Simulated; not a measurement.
# Cs2MnS2: exchange against the Hubbard U, a fit and a prediction

How does one exchange coupling of Cs2MnS2 follow the Hubbard U? One row of the series is withheld as a test of the fit.

Main program and level: unnamed code; LDA with U = 4 eV on Mn d; plane-wave spin-polarised DFT, collinear, default PAW files, exchange couplings from one run's states.

In doubt: warnings of the run leave room for a lower electronic state (in some of the runs), so energies may not be the lowest and differences between runs may mislead.

**1. The structure**

Symmetry: C2/c, No. 15, monoclinic system. The conventional cell has a = 15.374 Å, b = 7.372 Å, c = 6.513 Å, α = 90.00°, β = 114.98°, γ = 90.00°. Nearest to Cs lie 6 S at 3.56 to 3.87 Å and 2 Mn at 3.64 Å. Nearest to Mn lie 4 S at 2.46 Å. Nearest to S lie 2 Mn at 2.46 Å and 6 Cs at 3.56 to 3.87 Å. Farther neighbours and most contacts between anions are not listed.

**2. The reference run**

The input, input.yaml:

```yaml
crystal:
  lattice:
    - [7.6868785229, -3.685804219, 0.0]
    - [7.6868785229, 3.685804219, 0.0]
    - [-2.7502016202, 0.0, 5.9043801506]
  atoms:
    - { symbol: Cs, position: [0.48889036, 0.81003947, 0.64940749] }
    - { symbol: Cs, position: [0.51110964, 0.18996053, 0.35059251] }
    - { symbol: Cs, position: [0.18996053, 0.51110964, 0.85059251] }
    - { symbol: Cs, position: [0.81003947, 0.48889036, 0.14940749] }
    - { symbol: Mn, position: [3.699e-05, 0.99996301, 0.75], spin: 4.2 }
    - { symbol: Mn, position: [0.99996301, 3.699e-05, 0.25], spin: -4.2 }
    - { symbol: S, position: [0.08063938, 0.73096034, 0.40597654] }
    - { symbol: S, position: [0.91936062, 0.26903966, 0.59402346] }
    - { symbol: S, position: [0.26903966, 0.91936062, 0.09402346] }
    - { symbol: S, position: [0.73096034, 0.08063938, 0.90597654] }
magnetization:
  spin_polarized: true
kpoints:
  mp_grid: { grid: [4, 4, 6] }
  band_path:
    path:
      - [0.0, 0.0, 0.0]
      - [-0.3199489082, 0.3199489082, 0.0]
      - [-0.6800510918, -0.3199489082, 0.0]
      - [-0.5, -0.5, 0.0]
      - [0.0, 0.0, 0.0]
      - [-0.5, -0.5, 0.5]
      - [-0.749761949, -0.250238051, 0.5]
    npoints: 11
hamiltonian:
  xc: lda
  hubbard:
    sites: [{ species: Mn, l: d, u_eff: 4.0, starting_ns: occupation_matrices }]
    projectors: ortho-atomic
scf:
  occupations: { method: fermi_dirac, width: 0.05 }
  lower_state_search: "off"
output:
  write_bands: true
  eigenstates:
    nscf_kmesh: { grid: [4, 4, 6] }
    top_band: c90
    exchange_couplings: { magnetic: [{ species: Mn }] }
checkpoint:
  read: ground.run
```

Run with:

```console
$ dft run input.yaml --threads 4 --pin off --max-ram 15360MiB --backend cpu --events-out ev --progress --plain --runs-dir out
```

Numbers of over 12 decimals in the logs are rounded to 6 here.

The program printed:

```text
[...]
k-point 0 ↑: bands = [... 41 lower, 4.3282, 4.4396, 4.6440, 4.6652, 7.1223, 8.3313, 8.3789, 8.4050, ... 11 higher]
  k-point 1 ↑: bands = [... 41 lower, 4.2549, 4.3716, 4.7000, 4.7161, 7.4757, 8.2430, 8.2921, 8.3849, ... 11 higher]
  k-point 2 ↑: bands = [... 41 lower, 4.0294, 4.4009, 4.7548, 4.8264, 8.0806, 8.1598, 8.1972, 8.3189, ... 11 higher]
  k-point 33 ↓: bands = [... 41 lower, 4.0090, 4.4090, 4.7734, 4.8674, 8.0617, 8.0987, 8.2739, 8.3859, ... 11 higher]
Occupation matrices written to <dir>
[key lines of the parts left out:]
SCF converged after 13 iterations
Magnetization: 0.0000 μB (45.0000 up, 45.0000 down)
Free energy (F): -33187.162851 eV
Fermi energy:    6.071212 eV
```

It took 8.2 min on 4 threads of Arm Neoverse V2, shared host; peak memory 3.8 GiB; 32 min of CPU time.

The state is antiferromagnetic, the couplings are taken by the formula for constrained moments, and E = −Σ J_ij e_i·e_j over ordered pairs of unit vectors. The series follows the Mn–Mn pairs at 3.26 Å that are the strongest in this run. The other runs read the same saved state with another U_eff and converge it again.

**3. The series**

| U (eV) | J (meV) | mean-field temperature (K) | largest moment (μB) | cheapest rotation on the mesh | gap |
| --- | --- | --- | --- | --- | --- |
| 2 | -32.4 | 492 | 4.09 | negative | open |
| 3 | -25.77 | 392 | 4.16 | negative | open |
| 4 | -20.64 | 315 | 4.23 | negative | open |
| 5 | ? | ? | ? | ? | ? |
| 6 | -13.43 | 205 | 4.33 | negative | open |

The cheapest rotation is the lowest energy of a small turn of the moments; a negative one marks a state that is not the lowest by its couplings. Wanted: J at U = 5 eV.

**4. The fit**

As a first guess: antiferromagnetic exchange by virtual hops, direct or through an anion, goes as t²/(U + Δ) in its simplest form, with a hopping t and an offset Δ that U does not change. Then 1/|J| is a straight line in U: 1/|J| = a + b U.

| x = U | y = 1/\|J\| | x − x̄ | y − ȳ | fit |
| --- | --- | --- | --- | --- |
| 2 | 0.03086 | -1.75 | -0.0173 | 0.02884 |
| 3 | 0.03880 | -0.75 | -0.00934 | 0.03987 |
| 4 | 0.04845 | 0.25 | 3.0e-4 | 0.05090 |
| 6 | 0.07446 | 2.25 | 0.0263 | 0.07297 |

With x̄ = 3.75 and ȳ = 0.04814, least squares gives b = Σ(x − x̄)(y − ȳ)/Σ(x − x̄)² = 0.01103 and a = ȳ − b x̄ = 0.006774. At x = 5 the line gives y = 0.06193, so J = -16.1 meV.

**5. Summary of results**

```json
{"J predicted by the fit": "-16.1 meV", "J of the withheld run": "-16.6 meV", "mean-field temperature of the withheld run": "254 K", "largest moment of the withheld run": "4.28 μB", "its cheapest rotation and gap": "negative, open"}
```

In words: The fit predicts -16.1 meV, and the withheld run gave -16.6 meV: a miss of 2.8 %. The line holds the rows used within 8 % of J. No offset Δ is read from this fit. A straight line in J itself holds these rows as well or better (within 7 %), so the series does not single out the hopping form. In 5 of the 5 runs the program gave no Tyablikov temperature (state not lowest). In every row the state is not the lowest by its own couplings, so another order may lie lower. Where the cheapest rotation is negative the state is not the lowest by its own couplings, or nearly so, and the mean-field temperature can be that of another order; the fit is made on J alone.

What this leaves open: Temperatures are mean-field values for classical spins, which lie above the model's own transition. Against total energies, these couplings put the other orders at 83 meV («ferro ++», self-consistent 85) a magnetic atom above «antiferro +−» (free energies at a smearing of 0.05 eV; pairs out to 9.8 Å, the last 1 Å of which moves the sums by up to 0.17 meV; q in fractions of the reciprocal vectors of the smallest cell). The cell is a computed entry of a database, at its computed volume; whether it is the phase that this substance takes at low temperature was not checked, so the results belong to this structure alone. Left out of this account: 1 Monte Carlo run that failed a check (kept pairs that miss the full mean field or do not join the spins in all directions, a cold end out of equilibrium, or a doubtful anisotropy). The program's own search for lower states was off in the run that this rests on.

[Logs and program files are shortened in this print: banners, set-up blocks, solver, clock and traceback lines can be left out without a mark of their own.]

[Logs are printed without paths, hosts, clocks, repeated set-up lines and the standing remarks that a program may print on its own settings, such as how far it seeks lower states.]

[Hosts, paths, dates, database ids (printed as entryN), source tags and the programs' standing remarks are cut or masked in the printed files.]

[Where a cell is said to come from a database of computed structures, the database is the Materials Project.]
